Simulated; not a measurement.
# CaFe2As2: which magnetic order is lowest, part 2 of 2

Does CaFe2As2 prefer parallel or opposed moments?

Plane-wave spin-polarised DFT; first run at PBEsol; each input names its own settings.

So far, largest site moment (μB): step 2 (run 1 (ferro ++)) 2.32; step 3 (run 2 (antiferro +−)) 1.97; step 4 (run 3 (antiferro q=(1/2,0,1/2) +−−+)) 2.11.

In doubt: couplings from runs with rigid moments are approximate, which bears on exchange couplings and what follows from them.

## (5) Run 4 (antiferro q=(0,1/2,1/2) +−−+)

Level of this step: PBEsol; plane-wave spin-polarised DFT, collinear, PAW, self-consistent single point; PAW set soft_1.

The density is converged from the given moments; the state reached depends on that start.

This order needs a doubled cell of 10 atoms.

This run holds the same structure in another cell (a 13.019 → 6.509 Å, b 6.508 → 13.016 Å, α 40.2 → 25.8°, β 25.8 → 40.1°).

The input, input.yaml:

```yaml
crystal:
  lattice:
    - [0.0, 2.7476037344, 5.9011939204]
    - [5.4880016712, 0.0, 11.8023878408]
    - [5.4880016712, 2.7476037344, 5.9011939204]
  atoms:
    - { symbol: Ca, position: [0.5, 0.0, 0.5] }
    - { symbol: Ca, position: [0.5, 0.5, 0.5] }
    - { symbol: Fe, position: [0.25, 0.0, 0.25], spin: 2.8 }
    - { symbol: Fe, position: [0.25, 0.5, 0.25], spin: -2.8 }
    - { symbol: Fe, position: [0.75, 0.0, 0.75], spin: -2.8 }
    - { symbol: Fe, position: [0.75, 0.5, 0.75], spin: 2.8 }
    - { symbol: As, position: [0.8762355, 0.3762355, 0.1237645] }
    - { symbol: As, position: [0.8762355, 0.8762355, 0.1237645] }
    - { symbol: As, position: [0.1237645, 0.6237645, 0.8762355] }
    - { symbol: As, position: [0.1237645, 0.1237645, 0.8762355] }
magnetization:
  spin_polarized: true
kpoints:
  mp_grid: { grid: [12, 6, 12] }
hamiltonian:
  xc: pbesol
  pseudopotentials: { kind: paw, paw: { folder: soft_1 }, xc_functional: pbe }
scf:
  occupations: { method: fermi_dirac, width: 0.1 }
  lower_state_search: "off"
checkpoint:
  write: ground.run
  compress: false
  write_wavefunctions: false
  write_every: 100000
```

Run with:

```
dft run input.yaml --threads 4 --pin off --max-ram 8192MiB --backend cpu --events-out ev --progress --plain --runs-dir out
```

Numbers of over 12 decimals in the logs are rounded to 6 here.

The log of the run:

```text
[...]
Crystal: 10 atoms, lattice volume = 177.966 Å³
Basis set: ecut = 420 eV, 3469 PW (Γ), FFT grids on a1−a3, −a1+a2−a3, a2−a3
Bands: 94, of which v1, the nominal top of the filled ones, is band 72 counted from 1 (71 counted from 0)
Symmetry: 8 space group operations
[...]
k-points: 154 of 864
[...]
Starting moments: Σ|m| = 11.2 μB on 4 of 10 sites
[...]
Free energy (F): -40639.920306 eV
[...]
Internal energy: -40639.681319 eV  (E = F + TS)
E sigma→0 (E₀):  -40639.800812 eV
Entropy (-TS):   -0.238987 eV (-23.899 meV/atom)
Fermi energy:    12.204333 eV
[...]
[key lines of the parts left out:]
SCF converged after 19 iterations
Magnetization: 0.0000 μB (72.0000 up, 72.0000 down)
```

Elapsed: 78 s, on 4 threads of Arm Neoverse V1, shared host; peak memory 2.7 GiB.

The run ends antiferromagnetic, with moments up to 2.11 μB, 22.1 meV an atom below the first run in free energy.

## (6) Start 5: antiferro q=(0,1/2,1/2) +−+−

The cell is doubled to 10 atoms to hold this order.

input.yaml: that of step 5 with these lines changed.

```diff
@@ -10,4 +10,4 @@
     - { symbol: Fe, position: [0.25, 0.5, 0.25], spin: -2.8 }
-    - { symbol: Fe, position: [0.75, 0.0, 0.75], spin: -2.8 }
-    - { symbol: Fe, position: [0.75, 0.5, 0.75], spin: 2.8 }
+    - { symbol: Fe, position: [0.75, 0.0, 0.75], spin: 2.8 }
+    - { symbol: Fe, position: [0.75, 0.5, 0.75], spin: -2.8 }
     - { symbol: As, position: [0.8762355, 0.3762355, 0.1237645] }
```

The log of the run:

```text
[...]
Crystal: 10 atoms, lattice volume = 177.966 Å³
Basis set: ecut = 420 eV, 3469 PW (Γ), FFT grids on a1−a3, −a1+a2−a3, a2−a3
Bands: 94, of which v1, the nominal top of the filled ones, is band 72 counted from 1 (71 counted from 0)
Symmetry: 8 space group operations
[...]
k-points: 154 of 864
[...]
Starting moments: Σ|m| = 11.2 μB on 4 of 10 sites
[...]
Free energy (F): -40640.041413 eV
[...]
Internal energy: -40639.859223 eV  (E = F + TS)
E sigma→0 (E₀):  -40639.950318 eV
Entropy (-TS):   -0.182190 eV (-18.219 meV/atom)
Fermi energy:    12.213834 eV
[...]
[key lines of the parts left out:]
SCF converged after 16 iterations
Magnetization: 0.0000 μB (72.0000 up, 72.0000 down)
```

It took 66 s on 4 threads; peak memory 2.7 GiB; 4.3 min of CPU time.

The run ends antiferromagnetic, with moments up to 2.17 μB, 34.2 meV an atom below the first run in free energy.

## (7) Energies of the orders

Lowest of the starts tried; no proof of the ground state. Ranking, by row:

| typed order | final state | order kept | energy over the lowest (meV an atom) | energy (meV a magnetic atom) | largest moment (μB) | net moment (μB a cell) | atoms |
| --- | --- | --- | --- | --- | --- | --- | --- |
| antiferro q=(0,1/2,1/2) +-+- | antiferromagnetic | yes | 0 | 0 | 2.173 | 0 | 10 |
| antiferro q=(1/2,0,1/2) +--+ | antiferromagnetic | yes | 11.8 | 29.5 | 2.114 | 0 | 10 |
| antiferro q=(0,1/2,1/2) +--+ | antiferromagnetic | yes | 12.11 | 30.28 | 2.115 | 0 | 10 |
| ferro ++ | ferromagnetic | yes | 34.2 | 85.5 | 2.321 | 4.785 | 5 |
| antiferro +- | antiferromagnetic | yes | 43.36 | 108.4 | 1.97 | 0 | 5 |

## (8) Against a Heisenberg model

Couplings from a run on the lowest state (rigid moments), the nearest shells, then any above a tenth of the largest J:

| pair | distance (Å) | mean J (meV) | range within the shell (meV) |
| --- | --- | --- | --- |
| Fe–Fe | 2.74 | -0.0886 | 24 |
| Fe–Fe | 3.88 | -8.51 | 0 |
| Fe–Fe | 5.49 | -3.57 | 3.0 |
| Fe–Fe | 5.90 | -1.49 | 0 |
| Fe–Fe | 6.14 | 1.06 | 1.4 |
| Fe–Fe | 6.51 | -0.123 | 1.3 |
| Fe–Fe | 7.06 | 0.464 | 1.6 |
| Fe–Fe | 7.77 | 0.383 | 0 |

With E = −Σ J e·e over ordered pairs, summed pair by pair out to 9.90 Å, the orders cost (meV a magnetic atom):

| typed order | self-consistent | from the couplings |
| --- | --- | --- |
| antiferro q=(0,1/2,1/2) +-+- | 0.0 | 0.0 |
| antiferro q=(1/2,0,1/2) +--+ | 29.5 | 25.0 |
| antiferro q=(0,1/2,1/2) +--+ | 30.3 | 120.4 |
| ferro ++ | 85.5 | 124.4 |
| antiferro +- | 108.4 | 140.3 |

## (9) Summary of results

```yaml
lowest_state_found: antiferromagnetic (typed antiferro q=(0,1/2,1/2) +−+−)
largest_site_moment_in_that_state: 2.17 μB
net_moment_a_cell_in_that_state: 0 μB
next_state: antiferromagnetic, 29.5 meV a magnetic atom higher
```

**Reading.** Of the runs that finished, the antiferromagnetic state from the start «antiferro q=(0,1/2,1/2) +−+−» lies lowest, with moments up to 2.17 μB, 30 meV a magnetic atom below the next, another antiferromagnetic state. The couplings rank the orders as the self-consistent runs do; the largest miss is 90.2 meV, on an order at 30.3 meV. These are free energies at a smearing of 0.1 eV; extrapolated to zero width the step to the next state is 36.6 meV a magnetic atom.

What this leaves open: Only free energies at a smearing of 0.1 eV are compared; with states at the Fermi level the differences shift at zero width. Only 5 distinct end states were reached, which is no proof of the ground state: further patterns and wavevectors are not in the ranking. Computed site moments are spin alone, inside a sphere; measured ones hold the orbital part as well. The cell is a computed entry of a database, at its computed volume; whether it is the phase that this substance takes at low temperature was not checked, so the results belong to this structure alone. The program's own search for lower states was off in the run that this rests on.

Comparison with the measured values:

```
        quantity  measured           PBEsol
moment (Fe) (μB)       0.8  2.17 (+171.7 %)
```

Measured values from arxiv:0902.4492 (2009).

**Verdict.** The moment is off by +171.7 %. No cell relaxation is part of this session.

[Logs and program files are shortened in this print: banners, set-up blocks, solver, clock and traceback lines can be left out without a mark of their own.]

[Logs are printed without paths, hosts, clocks, repeated set-up lines and the standing remarks that a program may print on its own settings, such as how far it seeks lower states.]

[Hosts, paths, dates, database ids (printed as entryN), source tags and the programs' standing remarks are cut or masked in the printed files.]

[Where a cell is said to come from a database of computed structures, the database is the Materials Project.]
